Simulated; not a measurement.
# HfS2 (P-3m1): a sound gap and some common mistakes

How do typical input mistakes show in the output? The test case is HfS2 (P-3m1).

Program: an electronic-structure code. Level of theory: DFT, PBE, plane waves, PAW; PAW set soft_1. Results are calculated unless marked as measured.

In doubt: too few empty bands were carried (step 6), so the values of those runs are not to be relied on.

## 1. Set-up

It takes space group P-3m1 (No. 164, trigonal). Conventional cell: a = 3.635 Å, b = 3.635 Å, c = 5.850 Å, α = 90.00°, β = 90.00°, γ = 120.00°. Hf has 6 S at 2.55 Å nearest. S has 3 Hf at 2.55 Å nearest. Farther neighbours and most contacts between anions are not listed.

Geometry: measured lattice cell, ions relaxed with PBE; the structure entry is the Materials Project's. The runs that relaxed it are not among those shown. Spin-orbit coupling is left out unless a step names it.

## 2. The sound run: PBE bands

The cheap functional maps the bands first; the places of the edges decide which points the dearer methods must see.

The input, input.yaml:

```yaml
crystal:
  lattice:
    - [3.635, 0.0, 0.0]
    - [-1.8175, 3.148002, 0.0]
    - [0.0, 0.0, 5.85]
  atoms:
    - { symbol: Hf, position: [0.0, 0.0, 0.0] }
    - { symbol: S, position: [0.6666666667, 0.3333333333, 0.753059903] }
    - { symbol: S, position: [0.3333333333, 0.6666666667, 0.246940097] }
kpoints:
  mp_grid: { grid: [12, 12, 4] }
  band_path:
    path:
      - [[0.0, 0.0, 0.0], [0.50000002, -3.0e-08, 0.0], [0.33333335, 0.33333329, 0.0], [0.0, 0.0, 0.0], [0.0, 0.0, 0.5], [0.50000002, -3.0e-08, 0.5], [0.33333335, 0.33333329, 0.5], [0.0, 0.0, 0.5]]
      - [[0.50000002, -3.0e-08, 0.5], [0.50000002, -3.0e-08, 0.0]]
      - [[0.33333335, 0.33333329, 0.5], [0.33333335, 0.33333329, 0.0]]
    npoints: 10
hamiltonian:
  xc: pbe
  pseudopotentials: { kind: paw, paw: { folder: soft_1 } }
scf:
  occupations: { method: fermi_dirac, width: 0.02 }
  n_extra_bands: 5
output:
  eigenvalues: true
  write_density: true
  write_potential: true
  elf: true
  volumetric_format: npy
```

The run is started by

```sh
$ dft run input.yaml --threads 3 --pin off --max-ram 92160MiB --backend cuda --events-out ev --progress --plain --runs-dir out --devices 1 --max-vram 13GiB
```

Numbers of over 12 decimals in the logs are rounded to 6 here.

What it wrote:

```text
scf.n_extra_bands = 5 over 19 filled bands (N_el = 38.0): the run solves 24 bands
GPUs: using 1 of 1 available (devices: 1).
Engine: dft, x86_64-unknown-linux-gnu
Pseudopotentials: kind: paw
Pseudopotential: Hf, paw, valence charge 26, recommended cutoff 420 eV (normal), soft_1/Hf.paw
Pseudopotential: S, paw, valence charge 6, recommended cutoff 420 eV (normal), soft_1/S.paw
Functional definition: PBE
  parameter kappa = 0.804
  parameter beta = 0.066725
  exchange = pbe_x(kappa = kappa, mu = beta*pi^2/3)
  correlation = pbe_c(beta = beta)
device memory: the entry about to start is reckoned to put 2.5 GiB on a device that reports 44.5 GiB free (of which the cap on the GPU budget leaves the run 13.0 GiB)
GPU FFT provider: cuFFT
GPU libraries: cuBLAS 13.8.2, cuFFT 12.4.0, cuSOLVER 12.3.4
Crystal: 3 atoms, lattice volume = 66.941 Å³
Basis set: ecut = 420 eV, 1315 PW (Γ)
Bands: 24, of which v1, the nominal top of the filled ones, is band 19 counted from 1 (18 counted from 0)
Symmetry: 12 space group operations
Space group: P-3m1 (ITA 164), of the structure as read, at distance tolerance 4.1e-5 Å
k-points: 69 of 576
Non-local potential: Hf, projectors of the file, l = 0: 3, l = 1: 2, l = 2: 2, l = 3: 3
Non-local potential: S, projectors of the file, l = 0: 2, l = 1: 2, l = 2: 1
PAW form: soft (Blöchl's): semilocal exchange-correlation on the pseudo side does not see the compensation charge
PAW one-centre angular grid: Hf, 590 points (default); XC on 64 Gauss nodes
PAW one-centre angular grid: S, 110 points (default); XC on 64 Gauss nodes
Initial density: superposition of atomic densities (chi_scale 0.1, normalization cell, long waves kept (reshape's long-wave potential 0.07 eV rms))
Initial wavefunctions: pseudopotential atomic-orbital guess
GPU buffer pool allocated for 25000 grid points (all kernels)
GPU transforms: local potential and band sums: pruned to the plane-wave sphere, on 25×25×40
Functional: x = pbe(κ = 0.804, μ = 0.219515), c = pbe(β = 0.066725)
SCF iter   1: F=—  HF=-17532.482245 eV  |F-HF|=—  |Δ(HF+E_count)|=         —  Δρ=5.92e-2  dr2=6.73e0  ethr=3.10e-3  ⟨swp⟩=6.4  Hψ=7918  notcnv=0
preconditioner: auto → Resta (q_TF=auto, 2.483 Å⁻¹)  ε∞=4.7  [insulator: Δε(μ)=0.440 eV  Ē_g=12.890 eV  σ=0.020 eV  W_gap=1.00  n_scr=22 (ndim 8)  ℏωp=24.9 eV  f_vac=0.023  D(μ)=0.00/eV (n_scr^D=0)  ε∞_Penn≈4.7]
SCF iter   2: F=—  HF=-17531.183948 eV  |F-HF|=—  |Δ(HF+E_count)|=    1.30e0  Δρ=2.37e-2  dr2=5.74e-1  ethr=3.10e-3  ⟨swp⟩=3.2  Hψ=3916  notcnv=0  defer=23
SCF iter   3: F=—  HF=-17531.029633 eV  |F-HF|=—  |Δ(HF+E_count)|=   1.54e-1  Δρ=1.18e-2  dr2=1.22e-1  ethr=1.51e-3  ⟨swp⟩=2.1  Hψ=2991  notcnv=0  defer=23
SCF iter   4: F=—  HF=-17531.008493 eV  |F-HF|=—  |Δ(HF+E_count)|=   2.11e-2  Δρ=5.45e-3  dr2=1.90e-2  ethr=3.22e-4  ⟨swp⟩=2.8  Hψ=3543  notcnv=0  defer=23
SCF iter   5: F=—  HF=-17531.010187 eV  |F-HF|=—  |Δ(HF+E_count)|=   1.69e-3  Δρ=1.82e-3  dr2=2.26e-3  ethr=5.01e-5  ⟨swp⟩=2.0  Hψ=3152  notcnv=0  defer=23
SCF iter   6: F=—  HF=-17531.011628 eV  |F-HF|=—  |Δ(HF+E_count)|=   1.44e-3  Δρ=4.19e-4  dr2=1.41e-4  ethr=5.95e-6  ⟨swp⟩=2.0  Hψ=2983  notcnv=0  defer=23
SCF iter   7: F=—  HF=-17531.011844 eV  |F-HF|=—  |Δ(HF+E_count)|=   2.15e-4  Δρ=1.17e-4  dr2=1.75e-5  ethr=3.71e-7  ⟨swp⟩=2.0  Hψ=3000  notcnv=0  defer=23
SCF iter   8: F=—  HF=-17531.011867 eV  |F-HF|=—  |Δ(HF+E_count)|=   2.32e-5  Δρ=2.79e-5  dr2=5.60e-7  ethr=4.61e-8  ⟨swp⟩=2.0  Hψ=2692  notcnv=0  defer=23
SCF iter   9: F=-17531.011868 eV  HF=-17531.011868 eV  |F-HF|=1.18e-7  |Δ(HF+E_count)|=   1.39e-6  Δρ=7.92e-6  dr2=5.61e-8  ethr=2.63e-10  ⟨swp⟩=7.8  Hψ=6948  notcnv=0
SCF 1 converged in 9 iterations: F = -17531.011868 eV  dr2 = 5.61e-8
[...]
device memory: the entry about to start is reckoned to put 2.1 GiB on a device that reports 44.5 GiB free (of which the cap on the GPU budget leaves the run 13.0 GiB)
NSCF: frozen V_eff on 93 k-points, pencils in batches of 32, up to order 108
SCF converged after 9 iterations
Free energy (F): -17531.011868 eV
Harris-Foulkes:  -17531.011868 eV  (|F-HF|=1.18e-7)
Internal energy: -17531.011868 eV  (E = F + TS)
E sigma→0 (E₀):  -17531.011868 eV
Fermi energy:    9.055420 eV
--- Per-component energies (eV) ---
  E_band       = -230.889891
  E_kinetic    = 616.163592
  E_local      = -9429.425122  (includes V_loc(G=0)·N_el)
  E_nonlocal   = 130.009688
  E_hartree    = 4475.347382
  E_xc         = -443.942126
  E_vxc        = -419.628404  (∫ρ·V_xc dr)
  E_paw        = -8914.739219  (= ΣΔE_a)
  E_vpaw       = -78.698789  (= ΣTr[D̂ρ^β])
  E_aug_tail   = 0.000081  (compensation charges beyond the density's cutoff)
  E_ewald      = -3964.426145
  E_smearing   = -0.000000  (= −TS)
  E_closure    = 0.000000  (closes the sum)
  Σ components = -17531.011868   (vs F -17531.011868, Δ=0.00e0)
--- Band table (eV; the first three rows and the last of 69) ---
  k-point 0: bands = [... 15 lower, 5.6892, 8.3990, 8.3990, 8.5473, 10.4455, 10.4455, 11.0681, 13.8287, ... 1 higher]
  k-point 1: bands = [... 15 lower, 5.7110, 7.6536, 8.3256, 8.3256, 10.4222, 10.4222, 11.2494, 14.0474, ... 1 higher]
  k-point 2: bands = [... 15 lower, 5.7335, 6.6513, 8.2539, 8.2539, 10.3985, 10.3985, 11.3233, 14.2897, ... 1 higher]
  k-point 68: bands = [... 15 lower, 4.7657, 6.2543, 6.6812, 6.6812, 11.2455, 11.7954, 11.7954, 14.7209, ... 1 higher]
```

It took 6.4 s on 1 × NVIDIA H100 80GB HBM3 (shared by 6 runs) with 3 threads of AMD EPYC 7R13 (Zen 3), shared host; peak memory 0.93 GiB.

Reading the cycles: dr2 is the Hartree energy of the density residual (eV), the measure of convergence; HF is the Harris–Foulkes estimate of the energy, which meets the free energy F at convergence.

Numbers from this step:

| Property | Result |
| --- | --- |
| filled bands | 19 |
| gap | 0.9891 eV |
| valence top at | k = (0.033, 0.033, 0.000) |
| conduction bottom at | L |
| least direct gap | 1.881 eV |

The gap is indirect, with the least direct gap 0.89 eV higher.

## 3. Faulty input 1

The input, input.yaml:

```yaml
crystal:
  lattice:
    - [3.635, 0.0, 0.0]
    - [-1.8175, 3.148002, 0.0]
    - [0.0, 0.0, 5.85]
  atoms:
    - { symbol: Hf, position: [0.0, 0.0, 0.0] }
    - { symbol: S, position: [0.6666666667, 0.3333333333, 0.753059903] }
    - { symbol: S, position: [0.3333333333, 0.6666666667, 0.246940097] }
kpoints:
  mp_grid: { grid: [12, 12, 4] }
hamiltonian:
  xc: hse
  pseudopotentials: { kind: paw, paw: { folder: soft_1 } }
scf:
  occupations: { method: fixed }
  n_extra_bands: 5
output:
  eigenvalues: true
```

The run is started by

```sh
$ dft run input.yaml --threads 3 --pin off --max-ram 92160MiB --backend cpu --events-out ev --progress --plain --runs-dir out
```

What it wrote:

```text
Error: YAML parse error: error: line 13 column 7: hamiltonian.xc: unknown variant `hse`, expected one of `lda`, `lda-pw`, `pw92`, `pbe`, `pbesol`, `rpbe`, `revpbe`, `blyp`, `pbe0`, `revpbe0`, `b3lyp`, `b3lyp5`, `hse06`, `wpbeh`, `hiss`, `lc_wpbe`, `cam_b3lyp`, `hf`, `r2scan`, `r2scanh`, `r2scan0`, `r2scan50`
  --> <input>:13:7
   |
11 |   mp_grid: { grid: [12, 12, 4] }
12 | hamiltonian:
13 |   xc: hse
   |       ^ hamiltonian.xc: unknown variant `hse`, expected one of `lda`, `lda-pw`, `pw92`, `pbe`, `pbesol`, `rpbe`, `revpbe`, `blyp`, `pbe0`, `revpbe0`, `b3lyp`, `b3lyp5`, `hse06`, `wpbeh`, `hiss`, `lc_wpbe`, `cam_b3lyp`, `hf`, `r2scan`, `r2scanh`, `r2scan0`, `r2scan50`
14 |   pseudopotentials: { kind: paw, paw: { folder: soft_1 } }
15 | scf:
   |
```

The job ended after 0.06 s (3 threads; peak memory 0.027 GiB).

What is the fault?

The run ended with an error.

The program's message: “Error: YAML parse error: error: line 13 column 7: hamiltonian.xc: unknown variant `hse`, expected one of `lda`, `lda-pw`, `pw92`, `pbe`, `pbesol`, `rpbe`, `revpbe`, `blyp`, `pbe0`, `revpbe0`, `b3lyp`, …”

The fault: a key or word of another program. The word belongs to another program; here the wavefunction cutoff is basis.ecutwfc, the mesh kpoints.mp_grid and the screened hybrid hse06.

## 4. Faulty input 2

input.yaml, the sections that differ from step 3:

```yaml
kpoints:
  mp_grid: { grid: [3, 3, 3] }
hamiltonian:
  xc: pbe
  pseudopotentials: { kind: paw, paw: { folder: soft_1 } }
scf:
  occupations: { method: fermi_dirac, width: 0.02 }
  n_extra_bands: 5
# crystal, output: as in step 3
```

The run is started by

```sh
$ dft run input.yaml --threads 3 --pin off --max-ram 92160MiB --backend cuda --events-out ev --progress --plain --runs-dir out --devices 1 --max-vram 13GiB
```

What it wrote:

```text
[...]
GPUs: using 1 of 1 available (devices: 1).
[...]
GPU FFT provider: cuFFT
GPU libraries: cuBLAS 13.8.2, cuFFT 12.4.0, cuSOLVER 12.3.4
Crystal: 3 atoms, lattice volume = 66.941 Å³
Basis set: ecut = 420 eV, 1315 PW (Γ)
Bands: 24, of which v1, the nominal top of the filled ones, is band 19 counted from 1 (18 counted from 0)
[... 1 set-up line left out ...]
[...]
k-points: 7 of 27
[...]
GPU buffer pool allocated for 25000 grid points (all kernels)
[...]
SCF iter   1: F=—  HF=-17532.241331 eV  |F-HF|=—  |Δ(HF+E_count)|=         —  Δρ=5.92e-2  dr2=6.52e0  ethr=3.10e-3  ⟨swp⟩=6.6  Hψ=799  notcnv=0
[...]
SCF iter   9: F=-17530.801668 eV  HF=-17530.801668 eV  |F-HF|=1.27e-7  |Δ(HF+E_count)|=   1.37e-6  Δρ=8.23e-6  dr2=6.24e-8  ethr=2.63e-10  ⟨swp⟩=7.6  Hψ=674  notcnv=0
SCF 1 converged in 9 iterations: F = -17530.801668 eV  dr2 = 6.24e-8
[...]
SCF converged after 9 iterations
Free energy (F): -17530.801668 eV
[...]
Internal energy: -17530.801668 eV  (E = F + TS)
E sigma→0 (E₀):  -17530.801668 eV
Fermi energy:    9.144133 eV
[...]
--- Band table (eV; the first three rows and the last of 7) ---
  k-point 0: bands = [... 15 lower, 5.7132, 8.4515, 8.4515, 8.5939, 10.4196, 10.4196, 11.0311, 13.8365, ... 1 higher]
  k-point 1: bands = [... 15 lower, 5.7458, 7.2355, 8.3415, 8.3415, 10.3851, 10.3851, 11.2632, 14.1729, ... 1 higher]
  k-point 2: bands = [... 15 lower, 5.4648, 6.0526, 7.2587, 7.4444, 9.8528, 12.0336, 12.2973, 14.4297, ... 1 higher]
  k-point 6: bands = [... 15 lower, 4.8287, 6.4520, 6.6249, 6.6249, 11.1583, 11.8700, 11.8700, 14.5414, ... 1 higher]
```

Wall time 5 s (1 × NVIDIA H100 80GB HBM3 (shared by 6 runs) with 3 threads); peak memory 0.89 GiB.

It printed:

* Fermi energy: 9.144 eV
* gap: 1.137 eV
* least direct gap: 1.808 eV

Question: What is the fault?

The run ended normally, though the input holds a fault or crude settings.

The fault: gap read off a coarse mesh, no band path. The gap is then the least over a few points, which may miss the edges; the density is rough too. The gap by band count reads 1.14 eV against 0.99 eV.

## 5. Faulty input 3

input.yaml, the sections that differ from step 4:

```yaml
kpoints:
  mp_grid: { grid: [12, 12, 4] }
  band_path:
    path:
      - [0.0, 0.0, 0.0]
      - [0.50000002, -3.0e-08, 0.0]
      - [0.33333335, 0.33333329, 0.0]
      - [0.0, 0.0, 0.5]
      - [0.50000002, -3.0e-08, 0.5]
      - [0.33333335, 0.33333329, 0.5]
      - [0.033333335, 0.033333329, 0.0]
      - [0.0, 0.25, 0.25]
    npoints: 1
scf:
  occupations: { method: fixed }
  n_extra_bands: 5
  max_iter: 2
# crystal, hamiltonian, output: as in step 4
```

What it wrote:

```text
scf.n_extra_bands = 5 over 19 filled bands (N_el = 38.0): the run solves 24 bands
GPUs: using 1 of 1 available (devices: 1).
[... 9 set-up lines left out ...]
device memory: the entry about to start is reckoned to put 2.5 GiB on a device that reports 48.9 GiB free (of which the cap on the GPU budget leaves the run 13.0 GiB)
GPU FFT provider: cuFFT
GPU libraries: cuBLAS 13.8.2, cuFFT 12.4.0, cuSOLVER 12.3.4
Crystal: 3 atoms, lattice volume = 66.941 Å³
Basis set: ecut = 420 eV, 1315 PW (Γ)
Bands: 24, of which v1, the nominal top of the filled ones, is band 19 counted from 1 (18 counted from 0)
[... 2 set-up lines left out ...]
k-points: 69 of 576
[... 7 set-up lines left out ...]
GPU buffer pool allocated for 25000 grid points (all kernels)
GPU transforms: local potential and band sums: pruned to the plane-wave sphere, on 25×25×40
[... 1 set-up line left out ...]
SCF iter   1: F=—  HF=-17532.482711 eV  |F-HF|=—  |Δ(HF+E_count)|=         —  Δρ=5.96e-2  dr2=6.85e0  ethr=3.10e-3  ⟨swp⟩=8.7  Hψ=18864  notcnv=0
preconditioner: auto → Resta (q_TF=auto, 2.483 Å⁻¹)  ε∞=4.7  [insulator: Δε(μ)=0.441 eV  Ē_g=12.890 eV  n_scr=22 (ndim 8)  ℏωp=24.9 eV  f_vac=0.023  ε∞_Penn≈4.7]
SCF iter   2: F=—  HF=-17531.182173 eV  |F-HF|=—  |Δ(HF+E_count)|=    1.30e0  Δρ=2.34e-2  dr2=5.50e-1  ethr=3.10e-3  ⟨swp⟩=9.2  Hψ=15103  notcnv=0
Error: did not converge after 2 iterations: dr2 = 5.50e-1 (threshold 1.00e-7), under the density mixer `msr1`, which `scf.mixing.algorithm: auto` chose by the deck's other keys (type `scf.mixing.algorithm: msr1` to keep it); at k-index 12, counted from 0 in this SCF's own list of k-points, the highest band that the last eigensolve's fill by count filled, 7.781269 eV, and the lowest that it left empty, 9.718841 eV, la [...]
```

The job ended after 8.8 s (1 × NVIDIA H100 80GB HBM3 (shared by 6 runs) with 3 threads; peak memory 0.87 GiB).

What is wrong here?

The run stopped without converging, so none of its numbers is a property of the system.

The program's message: “Error: did not converge after 2 iterations: dr2 = 5.50e-1 (threshold 1.00e-7), under the density mixer `msr1`, which `scf.mixing.algorithm: auto` chose by the deck's other keys (type `scf.mixing.algor …”

The fault: too few SCF iterations. The loop ends before the density is self-consistent.

## 6. Faulty input 4

input.yaml, as its differences from that of step 5:

```diff
@@ -26,5 +26,4 @@
 scf:
-  occupations: { method: fixed }
-  n_extra_bands: 5
-  max_iter: 2
+  occupations: { method: fermi_dirac, width: 2.5 }
+  n_extra_bands: 14
 output:
```

What it wrote:

```text
[...]
GPUs: using 1 of 1 available (devices: 1).
[...]
GPU FFT provider: cuFFT
GPU libraries: cuBLAS 13.8.2, cuFFT 12.4.0, cuSOLVER 12.3.4
Crystal: 3 atoms, lattice volume = 66.941 Å³
Basis set: ecut = 420 eV, 1315 PW (Γ)
Bands: 33, of which v1, the nominal top of the filled ones, is band 19 counted from 1 (18 counted from 0)
[... 1 set-up line left out ...]
[...]
k-points: 69 of 576
[...]
GPU buffer pool allocated for 25000 grid points (all kernels)
[...]
SCF iter   1: F=—  HF=-17549.867924 eV  |F-HF|=—  |Δ(HF+E_count)|=         —  Δρ=9.35e-2  dr2=1.94e1  ethr=3.10e-3  ⟨swp⟩=7.1  Hψ=10551  notcnv=0
[...]
SCF iter   8: F=-17545.993120 eV  HF=-17545.993120 eV  |F-HF|=6.25e-9  |Δ(HF+E_count)|=   1.30e-6  Δρ=5.99e-6  dr2=1.96e-8  ethr=2.63e-10  ⟨swp⟩=3.2  Hψ=9088  notcnv=0
WARN: the bands leave out some 1.447e-2 electrons a cell, over the threshold 1e-3 (by scf.eigensolver.empty_state_threshold): the first level above them, at 21.5298 eV, would hold 1.483e-2 of 2 at k-index 2, k = (0.0000, 0.0000, -0.5000) — raise scf.n_extra_bands (try 67 bands in all)
SCF 1 converged in 8 iterations: F = -17545.993120 eV  dr2 = 1.96e-8
[...]
NSCF: frozen V_eff on 8 k-points
SCF converged after 8 iterations
Free energy (F): -17545.993120 eV
[...]
Internal energy: -17512.232170 eV  (E = F + TS)
E sigma→0 (E₀):  -17529.112645 eV
Entropy (-TS):   -33.760950 eV (-11253.650 meV/atom)
Fermi energy:    9.287184 eV
[...]
--- Band table (eV; the first three rows and the last of 69) ---
  k-point 0: bands = [... 15 lower, 5.5588, 7.7907, 7.7907, 7.8904, 11.1736, 11.1736, 11.6269, 13.6345, ... 10 higher]
  k-point 1: bands = [... 15 lower, 5.5868, 7.0685, 7.7170, 7.7170, 11.1402, 11.1402, 11.7317, 14.2321, ... 10 higher]
  k-point 2: bands = [... 15 lower, 5.6164, 6.0459, 7.6435, 7.6435, 11.1070, 11.1070, 11.7599, 14.5004, ... 10 higher]
  k-point 68: bands = [... 15 lower, 4.5276, 5.7993, 6.3028, 6.3028, 12.0152, 12.2697, 12.2697, 15.0986, ... 10 higher]
```

The job ended after 9.1 s (1 × NVIDIA H100 80GB HBM3 (shared by 6 runs) with 3 threads; peak memory 0.94 GiB; 8.2 s of CPU time).

It printed:

```
Fermi energy     : 9.287 eV
gap              : 2.064 eV
least direct gap : 2.895 eV
```

Q: What is the fault?

The run ended normally, though the input holds a fault or crude settings.

The fault: smearing of electronvolts. Such a width moves electrons across the gap and changes the density. The gap by band count reads 2.06 eV against 0.99 eV.

## 7. Outcome

```
sound run                                : gap 0.99 eV
a key or word of another program         : refused
gap read off a coarse mesh, no band path : converged, gap 1.14 eV
too few SCF iterations                   : not converged
smearing of electronvolts                : converged, gap 2.06 eV
```

**Reading.** 2 of the 4 faulty inputs ran to the end and printed a gap: a normal exit is no proof of a sound input, and warnings, forces and pressure in the log are worth a look.

[Paths, hosts, dates, memory and timing lines, banners, echoed tables and standing remarks are left out of the program output.]

[Logs are printed without paths, hosts, clocks, repeated set-up lines and the standing remarks that a program may print on its own settings, such as how far it seeks lower states.]

[Runs of the session that timed out or met a known fault of the program may be left out.]

[Cells called generated may have been cut or substituted from an entry of the Crystallography Open Database or the Materials Project.]

[Hosts, paths, dates, database ids (printed as entryN), source tags and the programs' standing remarks are cut or masked in the printed files.]
